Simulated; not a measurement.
**H_i (antibonding, by P) (+1) in a 54-atom cell of BP (F-43m)**

How does the lattice of BP (F-43m) respond to H_i (antibonding, by P) at charge +1, and which states lie at the filling edge? The model is a cell of 54 host atoms with 1 H put in.

Method: plane-wave PAW DFT, r2SCAN; relaxation and single points of a defect supercell at fixed charge in a uniform background.

## Step 1: Set-up

The cell holds 55 atoms: 27 B, 27 P and 1 H. Cell: a = 9.767 Å, b = 9.767 Å, c = 9.767 Å, α = 60.0°, β = 60.0°, γ = 60.0°. It derives from BP (space group F-43m). Nearest the centre at fractional (0.189, 0.523, 0.523): H55 at 0.00 Å, P10 at 1.45 Å, B17 at 2.04 Å, B33 at 2.04 Å, B29 at 2.04 Å, P46 at 2.23 Å, P8 at 2.23 Å, P4 at 2.23 Å. The cell carries charge +1.

As a file:

```xyz
55
Lattice="0.0000 6.9066 6.9066 6.9066 0.0000 6.9066 6.9066 6.9066 0.0000" Properties=species:S:1:pos:R:3 pbc="T T T"
B     0.0000    0.0000    0.0000
P     3.4533    3.4533    3.4533
B     2.3022    2.3022    0.0000
P     5.7555    5.7555    3.4533
B     4.6044    4.6044    0.0000
P     8.0577    8.0577    3.4533
B     2.3022    0.0000    2.3022
P     5.7555    3.4533    5.7555
B     4.6044    2.3022    2.3022
P     8.0577    5.7555    5.7555
B     6.9066    4.6044    2.3022
P    10.3599    8.0577    5.7555
B     4.6044    0.0000    4.6044
P     8.0577    3.4533    8.0577
B     6.9066    2.3022    4.6044
P    10.3599    5.7555    8.0577
B     9.2088    4.6044    4.6044
P    12.6621    8.0577    8.0577
B     0.0000    2.3022    2.3022
P     3.4533    5.7555    5.7555
B     2.3022    4.6044    2.3022
P     5.7555    8.0577    5.7555
B     4.6044    6.9066    2.3022
P     8.0577   10.3599    5.7555
B     2.3022    2.3022    4.6044
P     5.7555    5.7555    8.0577
B     4.6044    4.6044    4.6044
P     8.0577    8.0577    8.0577
B     6.9066    6.9066    4.6044
P    10.3599   10.3599    8.0577
B     4.6044    2.3022    6.9066
P     8.0577    5.7555   10.3599
B     6.9066    4.6044    6.9066
P    10.3599    8.0577   10.3599
B     9.2088    6.9066    6.9066
P    12.6621   10.3599   10.3599
B     0.0000    4.6044    4.6044
P     3.4533    8.0577    8.0577
B     2.3022    6.9066    4.6044
P     5.7555   10.3599    8.0577
B     4.6044    9.2088    4.6044
P     8.0577   12.6621    8.0577
B     2.3022    4.6044    6.9066
P     5.7555    8.0577   10.3599
B     4.6044    6.9066    6.9066
P     8.0577   10.3599   10.3599
B     6.9066    9.2088    6.9066
P    10.3599   12.6621   10.3599
B     4.6044    4.6044    9.2088
P     8.0577    8.0577   12.6621
B     6.9066    6.9066    9.2088
P    10.3599   10.3599   12.6621
B     9.2088    9.2088    9.2088
P    12.6621   12.6621   12.6621
H     7.2190    4.9167    4.9167
```

Screening for the image-charge correction: ε∞ = 9.31, ε0 = 9.42, computed on the host (DFPT, PBEsol, on the r2SCAN cell), and a cell off the functional's own equilibrium shifts the ionic part.

The relaxed host is scaled by +1.5 % along all axes; the dielectric constants are those of the unstrained host.

The cell's shortest repeat is 9.8 Å.

## Step 2: Relaxing the atoms, r2SCAN

Each atom starts 0.05 Å or so off its site in a random direction: a symmetric start keeps its symmetry, and would miss off-centre moves and Jahn–Teller distortions. Forces are taken on a 2×2×2 shifted mesh. The cell holds 1 electron fewer than the neutral one, with a uniform background that keeps it neutral on the whole.

File qp1.relax/input.yaml:

```yaml
crystal:
  lattice:
    - [0.0, 2.30220819, 2.30220819]
    - [2.30220819, 0.0, 2.30220819]
    - [2.30220819, 2.30220819, 0.0]
  atoms:
    - { symbol: B, position: [0.0, 0.0, 0.0] }
    - { symbol: P, position: [0.75, 0.75, 0.75] }
  supercell: [3, 3, 3]
  defects:
    - { interstitial: { symbol: H, position: [0.189277, 0.522611, 0.522611] } }
total_charge: 1
basis:
  ecutwfc: 500
  xc_grid: 2
hamiltonian:
  xc: r2scan
  pseudopotentials: { kind: paw, paw: { folder: soft_1 } }
kpoints:
  mp_grid: { grid: [2, 2, 2], shift: [0.5, 0.5, 0.5] }
scf:
  occupations: { method: fixed }
  max_iter: 80
output:
  forces: true
  charged_corrections: { epsilon: 9.31, static_epsilon: 9.42 }
relax:
  f_tol: 0.02
  max_steps: 80
  random_displacement: { amplitude: 0.05, seed: 9667 }
checkpoint:
  write: "../qp1.relax.run"
  compress: false
  write_wavefunctions: true
  write_every: 100000
```

The run is started by

```
$ dft run input.yaml --threads 4 --pin off --max-ram 7536MiB --backend cpu --events-out ev --progress --plain --runs-dir out
```

Numbers of over 12 decimals in the logs are rounded to 6 here.

Output:

```text
[... repeated set-up lines and file paths are left out, and long positions are rounded to six places ...]
Engine: dft, aarch64-unknown-linux-gnu
Pseudopotentials: kind: paw
Pseudopotential: B, paw, valence charge 3, recommended cutoff 500 eV (meta_gga), soft_1/B.paw
Pseudopotential: P, paw, valence charge 5, recommended cutoff 500 eV (meta_gga), soft_1/P.paw
Pseudopotential: H, paw, valence charge 1, recommended cutoff 500 eV (meta_gga), soft_1/H.paw
Functional definition: r2SCAN
  parameter k0 = 0.174
  parameter k1 = 0.065
  parameter a1 = 4.9479
  exchange = r2scan_x(k0 = k0, k1 = k1, a1 = a1)
  correlation = r2scan_c
Crystal: 55 atoms, lattice volume = 658.912 Å³
Basis set: ecut = 500 eV, 16625 PW (Γ), exchange–correlation on 144×144×144 points (8 copies of the dense FFT grid, shifted against one another)
Bands: 163, of which v1, the nominal top of the filled ones, is band 108 counted from 1 (107 counted from 0)
Symmetry: 1 space group operations
k-points: 4 of 8 (time reversal used)
Non-local potential: B, projectors of the file, l = 0: 2, l = 1: 2, l = 2: 1
Non-local potential: P, projectors of the file, l = 0: 2, l = 1: 2, l = 2: 1
Non-local potential: H, projectors of the file, l = 0: 2, l = 1: 1
PAW form: soft (Blöchl's): semilocal exchange-correlation on the pseudo side does not see the compensation charge
PAW frozen core: B, regenerated for the run's functional (the file was generated under x = pbe(κ = 0.804, μ = 0.219515), c = pbe(β = 0.066725))
PAW frozen core: P, regenerated for the run's functional (the file was generated under x = pbe(κ = 0.804, μ = 0.219515), c = pbe(β = 0.066725))
PAW one-centre angular grid: B, 302 points (default); XC on 223 of its mesh's 2233 points in the sphere
PAW one-centre angular grid: P, 302 points (default); XC on 160 Gauss nodes
PAW one-centre angular grid: H, 302 points (default); XC on 160 Gauss nodes
Initial density: superposition of atomic densities (chi_scale 0.1, normalization cell, long waves kept (reshape's long-wave potential 0.01 eV rms))
Initial wavefunctions: pseudopotential atomic-orbital guess
Functional: x = r2scan, c = r2scan; τ floored in thin density (d = 2e-4 eV/Å³)
SCF iter   1: F=—  HF=-24779.183864 eV  |F-HF|=—  |Δ(HF+E_count)|=         —  Δρ=8.03e-2  dr2=4.61e1  dr2_τ=4.99e0  ethr=3.10e-3  ⟨swp⟩=5.5  Hψ=2444  notcnv=0  defer=207
preconditioner: auto → Resta (q_TF=auto, 2.265 Å⁻¹)  ε∞=4.5  [insulator: Δε(μ)=0.324 eV  Ē_g=11.407 eV  n_scr=136 (ndim 8)  ℏωp=21.3 eV  f_vac=0.000  ε∞_Penn≈4.5]
SCF iter   2: F=—  HF=-24770.740656 eV  |F-HF|=—  |Δ(HF+E_count)|=    8.44e0  Δρ=4.03e-2  dr2=1.01e1  dr2_τ=2.18e-1  ethr=3.10e-3  ⟨swp⟩=3.0  Hψ=1148  notcnv=0  defer=211
SCF iter   3: F=—  HF=-24769.933237 eV  |F-HF|=—  |Δ(HF+E_count)|=   8.07e-1  Δρ=8.60e-3  dr2=5.88e-1  dr2_τ=1.71e-2  ethr=3.10e-3  ⟨swp⟩=3.0  Hψ=911  notcnv=0  defer=209
SCF iter   4: F=—  HF=-24770.025892 eV  |F-HF|=—  |Δ(HF+E_count)|=   9.27e-2  Δρ=4.78e-3  dr2=4.64e-1  dr2_τ=6.85e-3  ethr=2.72e-4  ⟨swp⟩=4.0  Hψ=756  notcnv=0  defer=212
SCF iter   5: F=—  HF=-24769.951270 eV  |F-HF|=—  |Δ(HF+E_count)|=   7.46e-2  Δρ=2.48e-3  dr2=9.35e-2  dr2_τ=1.04e-3  ethr=2.15e-4  ⟨swp⟩=3.8  Hψ=679  notcnv=0  defer=212
SCF iter   6: F=—  HF=-24769.980108 eV  |F-HF|=—  |Δ(HF+E_count)|=   2.88e-2  Δρ=3.27e-3  dr2=1.84e-1  dr2_τ=1.81e-3  ethr=4.33e-5  ⟨swp⟩=3.8  Hψ=918  notcnv=0  defer=212
SCF iter   7: F=—  HF=-24769.961608 eV  |F-HF|=—  |Δ(HF+E_count)|=   1.85e-2  Δρ=2.44e-3  dr2=1.06e-1  dr2_τ=4.83e-4  ethr=4.33e-5  ⟨swp⟩=2.5  Hψ=528  notcnv=0  defer=212
SCF iter   8: F=—  HF=-24769.950499 eV  |F-HF|=—  |Δ(HF+E_count)|=   1.11e-2  Δρ=1.44e-3  dr2=3.32e-2  dr2_τ=4.13e-4  ethr=4.33e-5  ⟨swp⟩=3.0  Hψ=486  notcnv=0  defer=212
SCF iter   9: F=—  HF=-24769.949561 eV  |F-HF|=—  |Δ(HF+E_count)|=   9.38e-4  Δρ=3.82e-4  dr2=1.00e-3  dr2_τ=4.58e-5  ethr=1.53e-5  ⟨swp⟩=1.8  Hψ=471  notcnv=0  defer=212
SCF iter  10: F=—  HF=-24769.949427 eV  |F-HF|=—  |Δ(HF+E_count)|=   1.34e-4  Δρ=8.51e-4  dr2=1.25e-2  dr2_τ=1.05e-4  ethr=4.64e-7  ⟨swp⟩=2.2  Hψ=874  notcnv=0  defer=212
SCF iter  11: F=—  HF=-24769.949156 eV  |F-HF|=—  |Δ(HF+E_count)|=   2.72e-4  Δρ=1.23e-4  dr2=1.74e-4  dr2_τ=2.09e-5  ethr=4.64e-7  ⟨swp⟩=1.2  Hψ=470  notcnv=0  defer=212
SCF iter  12: F=—  HF=-24769.949168 eV  |F-HF|=—  |Δ(HF+E_count)|=   1.29e-5  Δρ=5.56e-5  dr2=2.95e-5  dr2_τ=5.46e-7  ethr=8.05e-8  ⟨swp⟩=1.2  Hψ=469  notcnv=0  defer=212
SCF iter  13: F=—  HF=-24769.949168 eV  |F-HF|=—  |Δ(HF+E_count)|=   4.15e-7  Δρ=4.25e-5  dr2=2.22e-5  dr2_τ=1.03e-7  ethr=4.63e-9  ⟨swp⟩=5.0  Hψ=1982  notcnv=0
SCF iter  14: F=—  HF=-24769.949171 eV  |F-HF|=—  |Δ(HF+E_count)|=   2.88e-6  Δρ=1.09e-4  dr2=2.00e-4  dr2_τ=1.82e-6  ethr=1.03e-8  ⟨swp⟩=1.2  Hψ=469  notcnv=0  defer=212  recentre
SCF iter  15: F=—  HF=-24769.949174 eV  |F-HF|=—  |Δ(HF+E_count)|=   2.78e-6  Δρ=1.44e-4  dr2=3.58e-4  dr2_τ=2.82e-6  ethr=1.03e-8  ⟨swp⟩=1.2  Hψ=470  notcnv=0  defer=212
SCF iter  16: F=-24769.949167 eV  HF=-24769.949167 eV  |F-HF|=1.03e-7  |Δ(HF+E_count)|=   6.42e-6  Δρ=4.38e-6  dr2=1.84e-7  dr2_τ=1.51e-8  ethr=4.63e-9  ⟨swp⟩=3.0  Hψ=1817  notcnv=0
SCF 1 converged in 16 iterations: F = -24769.949167 eV  dr2 = 1.84e-7
  greatest PAW one-centre occupation: 0.763 electrons in one spin orbital (limit 2), on the P atom at site 7 (counted from 0), in its partial waves of l = 0
relax step   1: F+E_penalty+E_count = -24769.94916721 eV  Δ(F+E_penalty+E_count) = +0.000e0 eV  max|allowed force component| = 2.156e0 eV/Å  Δτ_max = 0.0000 Å  (16 SCF iters, dr2 threshold 1.00e-5 eV, accepted)
[... the SCF cycles and remarks between the steps are left out from here to the last step ...]
relax step   2: F+E_penalty+E_count = -24771.30098839 eV  Δ(F+E_penalty+E_count) = -1.352e0 eV  max|allowed force component| = 9.431e-1 eV/Å  Δτ_max = 0.0797 Å  (5 SCF iters, dr2 threshold 1.00e-4 eV, accepted)
relax step   3: F+E_penalty+E_count = -24771.71400817 eV  Δ(F+E_penalty+E_count) = -4.130e-1 eV  max|allowed force component| = 9.251e-1 eV/Å  Δτ_max = 0.2000 Å  (5 SCF iters, dr2 threshold 5.56e-5 eV, accepted)
relax step   4: F+E_penalty+E_count = -24771.96448899 eV  Δ(F+E_penalty+E_count) = -2.505e-1 eV  max|allowed force component| = 8.232e-1 eV/Å  Δτ_max = 0.1954 Å  (5 SCF iters, dr2 threshold 1.00e-4 eV, accepted)
relax step   5: F+E_penalty+E_count = -24772.16258333 eV  Δ(F+E_penalty+E_count) = -1.981e-1 eV  max|allowed force component| = 1.037e0 eV/Å  Δτ_max = 0.1953 Å  (4 SCF iters, dr2 threshold 1.00e-4 eV, accepted)
relax step   6: F+E_penalty+E_count = -24772.40853891 eV  Δ(F+E_penalty+E_count) = -2.460e-1 eV  max|allowed force component| = 1.186e0 eV/Å  Δτ_max = 0.1952 Å  (4 SCF iters, dr2 threshold 1.00e-4 eV, accepted)
relax step   7: F+E_penalty+E_count = -24772.65820794 eV  Δ(F+E_penalty+E_count) = -2.497e-1 eV  max|allowed force component| = 6.200e-1 eV/Å  Δτ_max = 0.1951 Å  (4 SCF iters, dr2 threshold 1.00e-4 eV, accepted)
relax step   8: F+E_penalty+E_count = -24772.74003082 eV  Δ(F+E_penalty+E_count) = -8.182e-2 eV  max|allowed force component| = 1.628e0 eV/Å  Δτ_max = 0.1944 Å  (5 SCF iters, dr2 threshold 1.00e-4 eV, accepted)
relax step   9: F+E_penalty+E_count = -24772.91240796 eV  Δ(F+E_penalty+E_count) = -1.724e-1 eV  max|allowed force component| = 6.481e-1 eV/Å  Δτ_max = 0.2000 Å  (5 SCF iters, dr2 threshold 1.00e-4 eV, accepted)
relax step  10: F+E_penalty+E_count = -24772.97607349 eV  Δ(F+E_penalty+E_count) = -6.367e-2 eV  max|allowed force component| = 4.000e-1 eV/Å  Δτ_max = 0.2000 Å  (4 SCF iters, dr2 threshold 6.66e-5 eV, accepted)
relax step  11: F+E_penalty+E_count = -24772.98568185 eV  Δ(F+E_penalty+E_count) = -9.608e-3 eV  max|allowed force component| = 5.186e-1 eV/Å  Δτ_max = 0.2000 Å  (4 SCF iters, dr2 threshold 2.54e-5 eV, accepted)
relax step  12: F+E_penalty+E_count = -24773.00365225 eV  Δ(F+E_penalty+E_count) = -1.797e-2 eV  max|allowed force component| = 1.135e-1 eV/Å  Δτ_max = 0.0409 Å  (4 SCF iters, dr2 threshold 1.00e-4 eV, accepted)
relax step  13: F+E_penalty+E_count = -24773.00615753 eV  Δ(F+E_penalty+E_count) = -2.505e-3 eV  max|allowed force component| = 2.559e-2 eV/Å  Δτ_max = 0.0845 Å  (5 SCF iters, dr2 threshold 8.05e-7 eV, accepted)
relax step  14: F+E_penalty+E_count = -24773.00635000 eV  Δ(F+E_penalty+E_count) = -1.925e-4 eV  max|allowed force component| = 6.625e-3 eV/Å  Δτ_max = 0.0296 Å  (5 SCF iters, accepted)
SCF iter   1: F=—  HF=-24773.006388 eV  |F-HF|=—  |Δ(HF+E_count)|=         —  Δρ=5.24e-4  dr2=8.25e-4  dr2_τ=1.24e-4  ethr=3.87e-6  ⟨swp⟩=5.2  Hψ=1301  notcnv=0  defer=212
SCF iter   2: F=—  HF=-24773.006557 eV  |F-HF|=—  |Δ(HF+E_count)|=   1.69e-4  Δρ=2.94e-4  dr2=2.60e-4  dr2_τ=7.28e-6  ethr=3.82e-7  ⟨swp⟩=2.2  Hψ=972  notcnv=0  defer=212
SCF iter   3: F=—  HF=-24773.006591 eV  |F-HF|=—  |Δ(HF+E_count)|=   3.40e-5  Δρ=1.53e-5  dr2=1.17e-6  dr2_τ=1.15e-7  ethr=1.20e-7  ⟨swp⟩=2.0  Hψ=782  notcnv=0  defer=187
SCF iter   4: F=—  HF=-24773.006386 eV  |F-HF|=—  |Δ(HF+E_count)|=   2.05e-4  Δρ=6.09e-6  dr2=1.53e-7  dr2_τ=7.85e-9  ethr=4.63e-11  ⟨swp⟩=6.2  Hψ=2433  notcnv=0
SCF iter   5: F=-24773.006386 eV  HF=-24773.006386 eV  |F-HF|=2.99e-9  |Δ(HF+E_count)|=   1.48e-7  Δρ=8.36e-7  dr2=6.62e-9  dr2_τ=7.21e-10  ethr=4.63e-11  ⟨swp⟩=5.0  Hψ=2034  notcnv=0
SCF 15 converged in 5 iterations: F = -24773.006386 eV  dr2 = 6.62e-9
relax step  15: F+E_penalty+E_count = -24773.00638634 eV  Δ(F+E_penalty+E_count) = -3.635e-5 eV  max|allowed force component| = 9.512e-3 eV/Å  Δτ_max = 0.0241 Å  (5 SCF iters, accepted)
NSCF: frozen V_eff on 4 k-points
the band table was solved once a step of the walk had ended and its energy, with any forces and stress, was formed, with the checks that follow a solve (4020 applications of the Hamiltonian). They found nothing against the state; [...]
iter 1 solved again at ethr=3.08e-12 eV; its pass at ethr=3.10e-3 eV (dr2=6.65e-9 eV) is discarded
SCF iter   1: F=—  HF=-24773.006386 eV  |F-HF|=—  |Δ(HF+E_count)|=         —  Δρ=8.38e-7  dr2=6.64e-9  dr2_τ=7.22e-10  ethr=3.08e-12  ⟨swp⟩=1.0  Hψ=1820  notcnv=0
SCF iter   2: F=-24773.006386 eV  HF=-24773.006386 eV  |F-HF|=1.09e-11  |Δ(HF+E_count)|=  3.64e-10  Δρ=4.10e-7  dr2=1.07e-9  dr2_τ=3.56e-11  ethr=3.07e-12  ⟨swp⟩=3.0  Hψ=1424  notcnv=0
SCF 16 converged in 2 iterations: F = -24773.006386 eV  dr2 = 1.07e-9
NSCF: frozen V_eff on 4 k-points
the band table was solved once a step of the walk had ended and its energy, with any forces and stress, was formed, with the checks that follow a solve (2483 applications of the Hamiltonian). They found nothing against the state; [...]
SCF converged after 2 iterations
Free energy (F): -24773.006386 eV
Harris-Foulkes:  -24773.006386 eV  (|F-HF|=1.09e-11)
Internal energy: -24773.006386 eV  (E = F + TS)
E sigma→0 (E₀):  -24773.006386 eV
Fermi energy:    8.387484 eV
--- Per-component energies (eV) ---
  E_band       = 415.366510
  E_kinetic    = 3204.276874
  E_local      = -1739.530526  (includes V_loc(G=0)·N_el)
  E_nonlocal   = 1043.883902
  E_hartree    = 482.192827
  E_xc         = -2721.486919
  E_vxc        = -2915.969198  (∫ρ·V_xc dr)
  E_paw        = -17429.297241  (= ΣΔE_a)
  E_vpaw       = -274.088861  (= ΣTr[D̂ρ^β])
  E_aug_tail   = -0.000081  (compensation charges beyond the density's cutoff)
  E_vtau       = 132.408748  (kinetic-family band-sum trace: ∫τ·v_τ [+ j·A + Jᵃ·Aᵃ] dr)
  E_ewald      = -7610.094541
  E_core_change = -2.950681  (= ΣΔE_core)
  E_smearing   = -0.000000  (= −TS)
  E_closure    = 0.000000  (closes the sum)
  E_deformation_potential = 15.583790  (in the stress; not in F)
  Σ components = -24773.006386   (vs F -24773.006386, Δ=0.00e0)
--- Forces (eV/Å), atoms counted from 1 ---
  atom   1  B      0.00030164    -0.00045902    -0.00052102
  atom   2  P     -0.00031477    -0.00136796    -0.00047341
  [... 1 atom left out ...]
  atom   4  P      0.00084258    -0.00163429    -0.00040544
  [... 3 atoms left out ...]
  atom   8  P      0.00042763    -0.00099871    -0.00039407
  [... 1 atom left out ...]
  atom  10  P      0.00127852    -0.00221392    -0.00514483
  atom  11  B      0.00047020     0.00097403     0.00081492
  [... 3 atoms left out ...]
  atom  15  B      0.00163054     0.00052655    -0.00026573
  [... 1 atom left out ...]
  atom  17  B     -0.00750103     0.00518728     0.00513221
  [... 11 atoms left out ...]
  atom  29  B     -0.00020223     0.00085095     0.00014731
  [... 3 atoms left out ...]
  atom  33  B     -0.00140607     0.00175733     0.00096968
  [... 12 atoms left out ...]
  atom  46  P     -0.00285228    -0.00033906    -0.00038096
  [... 8 atoms left out ...]
  atom  55  H      0.00973844    -0.00113610     0.00105952
  max |Σ_I F_I| component: 1.08e-2 eV/Å
--- Charged-cell corrections in eV (Makov–Payne, q = +1.000 e, ε = 9.420) ---
  F (periodic)     = -24773.006386  (uncorrected; the corrections below are reported, never added to it)
  E_corr1          = +0.253689  (monopole, q²α_M/2εL)
  F Makov-Payne    = -24772.752698  (F + E_corr1; no measured alignment; for a localised charge, not one spread in a band: unchecked)
  no potential alignment in this run, which stands beside a crystal: run the host's input off dft write-host-input, and read the two finished runs by dft place-levels (neither reads a slab, a wire or a sheet, whose cell leaves a vacuum)
--- Band table (eV) ---
  k-point 0: bands = ["-7.2148", "-6.2406", "-5.7725", "-5.5701", [... 155 left out ...] "14.8894", "15.0057", "15.0278", "15.8294"]
  k-point 1: bands = ["-6.9287", "-6.5170", "-6.1887", "-5.8857", [... 155 left out ...] "14.9027", "14.9929", "15.0542", "15.0958"]
  [... further k-points left out ...]
--- Relaxed structure (15 steps of the walk, 15 accepted, 0 SCFs on fresh bases) ---
  F+E_penalty+E_count = -24773.00638634 eV   max|allowed force component| = 9.512e-3 eV/Å
  atoms:
    - { symbol: B, position: [0.001068, -0.001782, -0.000570] }
    - { symbol: P, position: [0.252009, 0.247873, 0.249114] }
    [... 1 atom left out ...]
    - { symbol: P, position: [0.251452, 0.249281, 0.581541] }
    [... 3 atoms left out ...]
    - { symbol: P, position: [0.251366, 0.580303, 0.250546] }
    [... 1 atom left out ...]
    - { symbol: P, position: [0.292936, 0.567511, 0.568719] }
    - { symbol: B, position: [0.000644, 0.331975, 0.667075] }
    [... 3 atoms left out ...]
    - { symbol: B, position: [0.000609, 0.665857, 0.333187] }
    [... 1 atom left out ...]
    - { symbol: B, position: [-0.041164, 0.678909, 0.680186] }
    [... 11 atoms left out ...]
    - { symbol: B, position: [0.342612, 0.324675, 0.665531] }
    [... 3 atoms left out ...]
    - { symbol: B, position: [0.342256, 0.664397, 0.326066] }
    [... 12 atoms left out ...]
    - { symbol: P, position: [0.907774, 0.582082, 0.583285] }
    [... 8 atoms left out ...]
    - { symbol: H, position: [0.114819, 0.602220, 0.607024] }
```

Elapsed: 5.9 min, on 4 threads of Arm Neoverse V1, shared host; peak memory 3.1 GiB; 23 min of CPU time.

The steps of the relaxation:

```csv
step,energy less that of the first step (eV),largest force component (eV/Å)
1,0.0000,2.1557
2,-1.3518,0.9431
3,-1.7648,0.9251
4,-2.0153,0.8232
5,-2.2134,1.0366
6,-2.4594,1.1855
7,-2.7090,0.6200
8,-2.7909,1.6277
9,-2.9632,0.6481
10,-3.0269,0.4000
11,-3.0365,0.5186
12,-3.0545,0.1135
13,-3.0570,0.0256
14,-3.0572,0.0066
15,-3.0572,0.0095
```

The atoms that moved most (Å, from the sites as typed, ahead of the random displacement, the mean shift of all atoms taken out):

```csv
atom,dx,dy,dz,length
H55,1.131,0.063,0.039,1.134
P10,-0.212,0.190,0.191,0.343
B17,0.176,-0.196,-0.196,0.329
P46,-0.010,-0.067,-0.067,0.095
B29,-0.069,0.051,0.008,0.086
B33,-0.067,0.006,0.049,0.084
P22,-0.053,0.027,0.015,0.061
P26,-0.052,0.014,0.026,0.060
```

The largest force component ends at 0.0095 eV/Å, within the tolerance of 0.02 eV/Å. The energy fell by 3.06 eV, counted from the randomly displaced start.

Neighbours of H55 at the end:

```csv
atom,distance (Å)
B17,1.303
P10,1.472
P46,2.257
B29,2.513
B33,2.534
P48,2.657
P52,2.677
B35,2.898
```

Among the atoms that came to bonding distance: B17–H55 1.30 Å (from 2.04).

(Continued in part 2 of 2.)

[Logs are printed without paths, hosts, clocks, repeated set-up lines and the standing remarks that a program may print on its own settings, such as how far it seeks lower states.]

[Hosts, paths, dates, database ids (printed as entryN), source tags and the programs' standing remarks are cut or masked in the printed files.]

[A defect's name tells the site on which it was built; relaxed atoms can leave that site.]

[For some hosts the program warned that the k-mesh of the response run may be too coarse for force constants and the static dielectric constant; such warnings are not shown here.]
